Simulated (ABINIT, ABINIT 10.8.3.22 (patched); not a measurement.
# CsI (Pm-3m): changed settings of a GW run in ABINIT

Aim: change inputs of a GW run on CsI (Pm-3m) and see what moves.

Calculated with ABINIT 10.8.3.22 (patched build); PBEsol and many-body steps on it, plane waves.

This is a report of a sequence of runs, with most program output left out.

**1. The starting structure**

Symmetry: Pm-3m, No. 221, cubic system. The conventional cell has a = 4.567 Å, b = 4.567 Å, c = 4.567 Å, α = 90.00°, β = 90.00°, γ = 90.00°. Nearest to Cs lie 8 I at 3.95 Å. I has 8 Cs at 3.95 Å nearest. Farther neighbours and most contacts between anions are not listed.

The cell and positions come from the Crystallography Open Database and are kept as given unless a step says otherwise. Spin-orbit coupling is left out unless a step names it.

**2. Screening, 2×2×2 mesh, 79 bands, screening to 122.5 eV**

This step: ABINIT 10.8.3.22 (patched build); RPA screening on PBEsol, plane waves, norm-conserving pseudopotentials.

The RPA dielectric matrix is built and inverted for each q.

File run.abi:

```
acell 3*1.0 Angstrom
rprim 
  4.566700000000 0.000000000000 0.000000000000
  0.000000000000 4.566700000000 0.000000000000
  0.000000000000 0.000000000000 4.566700000000
ntypat 2
znucl 55 53
natom 2
typat 1 2
xred 
  0.000000000000 0.000000000000 0.000000000000
  0.500000000000 0.500000000000 0.500000000000
pp_dirpath "pseudos"
pseudos "Cs.upf, I.upf"
ecut 31
ngkpt 2 2 2
nshiftk 1
shiftk 0 0 0
kptopt 1
chksymbreak 0
istwfk *1
occopt 1
irdwfk 1
optdriver 3
nband 79
ecuteps 4.5
inclvkb 2
awtr 1
symchi 1
indata_prefix "in"
outdata_prefix "out"
tmpdata_prefix "tmp"
```

Run with:

```bash
$ abinit run.abi > log
```

Wall time 22 s (1 MPI rank of Arm Neoverse N1, shared host); peak memory 0.25 GiB.

This step gave:

- ε∞ with local fields, on this mesh, along the program's q direction: 4.018
- the same without local fields: 4.821
- plasma frequency: 15.22 eV
- plane waves in the screening matrix: 257

Local fields lower ε∞ by 17 %. On a Γ-centred mesh this coarse the value itself is usually too large, while a short band sum pulls it down.

**3. Base**

The self-energy is evaluated for the states that the input lists, and the levels follow from it, in one-shot runs by the linearised quasiparticle equation.

This step: G0W0 on PBEsol, plane waves, norm-conserving pseudopotentials.

Edit run.abi of step 2 so:

```diff
@@ -23,8 +23,17 @@
 irdwfk 1
-optdriver 3
+optdriver 4
 nband 79
+gwcalctyp 0
+ecutsigx 31
+symsigma 1
+nkptgw 2
+kptgw 
+  0.5000000000 0.5000000000 0.0000000000
+  0.0000000000 0.0000000000 0.0000000000
+bdgw 
+  6 10
+  6 11
 ecuteps 4.5
-inclvkb 2
-awtr 1
-symchi 1
+irdscr 1
+ppmodel 1
 indata_prefix "in"
```

Run with:

```bash
$ abinit run.abi > log
```

Run time: 28 s. Hardware: 1 MPI rank; peak memory 0.26 GiB.

This step gave:

```
G0W0 gap on the points computed              : 5.395 eV
starting gap on the mesh                     : 3.710 eV
k of the valence top                         : 0.5, 0.5, 0
k of the conduction bottom                   : 0, 0, 0
Z at the valence top                         : 0.801
Z at the conduction bottom                   : 0.838
least direct G0W0 gap on the computed points : 5.488 eV
```

The gap on the mesh goes from 3.71 eV to 5.39 eV, a correction of +1.69 eV.

**4. Coulomb singularity**

Edit run.abi of step 3 so:

```diff
@@ -38,2 +38,3 @@
 ppmodel 1
+gw_icutcoul 3
 indata_prefix "in"
```

Run with:

```bash
$ abinit run.abi > log
```

Elapsed: 28 s, on 1 MPI rank; peak memory 0.26 GiB.

This step gave:

| Property | Result |
| --- | --- |
| G0W0 gap on the points computed | 5.351 eV |
| starting gap on the mesh | 3.710 eV |
| k of the valence top | 0.5, 0.5, 0 |
| k of the conduction bottom | 0, 0, 0 |
| Z at the valence top | 0.806 |
| Z at the conduction bottom | 0.843 |
| least direct G0W0 gap on the computed points | 5.444 eV |

Against G0W0 in ABINIT (2×2×2 mesh, 79 bands, screening to 122.5 eV, Godby-Needs plasmon pole), the gap moves by −0.044 eV.

**5. Side by side**

Times are wall times on 1 MPI rank of Arm Neoverse N1, shared host, good to a factor of about two. A run's time includes the screening step that it read.

| run | mesh | bands | screening cutoff (eV) | DFT gap (eV) | gap on the mesh (eV) | direct (eV) | ε∞ used | time |
| --- | --- | --- | --- | --- | --- | --- | --- | --- |
| base | 2×2×2 | 79 | 122.5 | 3.710 | 5.395 | 5.488 | 4.02 | 50 s |
| Coulomb singularity | 2×2×2 | 79 | 122.5 | 3.710 | 5.351 | 5.444 | 4.02 | 50 s |

**6. What came out**

| Quantity | Value |
| --- | --- |
| base | 5.395 eV |
| Coulomb singularity | 5.351 eV |
| known limits | not at the basis limit; no spin-orbit coupling; coarse k mesh |

What this shows: Coulomb singularity: −0.044 eV against base (keys changed: gw_icutcoul). Bands and cutoff are finite, so the gap is not at the basis limit. The miss can reach some tenths of an eV and take either sign; the mesh is an error of its own. In the G0W0 runs levels were corrected at 2 k points alone, so a gap called «on the mesh» is the least over those, and an edge elsewhere would be missed. The 2×2×2 mesh is coarse for this cell, which bears on the long-range parts of exchange and screening. The many-body steps are scalar-relativistic: spin-orbit coupling is not in them.

[Paths, hosts, dates, memory and timing lines, banners, echoed tables and standing remarks are left out of the program output.]

[Logs are printed without paths, hosts, clocks, repeated set-up lines and the standing remarks that a program may print on its own settings, such as how far it seeks lower states.]

[Runs of the session that timed out or met a known fault of the program may be left out.]

[Hosts, paths, dates, database ids (printed as entryN), source tags and the programs' standing remarks are cut or masked in the printed files.]

[G0W0 gaps are taken among the corrected bands and points alone; a level outside them can change the order at an edge.]

[Where the unnamed code stands beside ABINIT at settings called matched, ABINIT's density can come from a denser mesh and the files from another edition; pairs whose starting gaps differed by over 0.03 eV were left out, so agreement reads better than it is.]
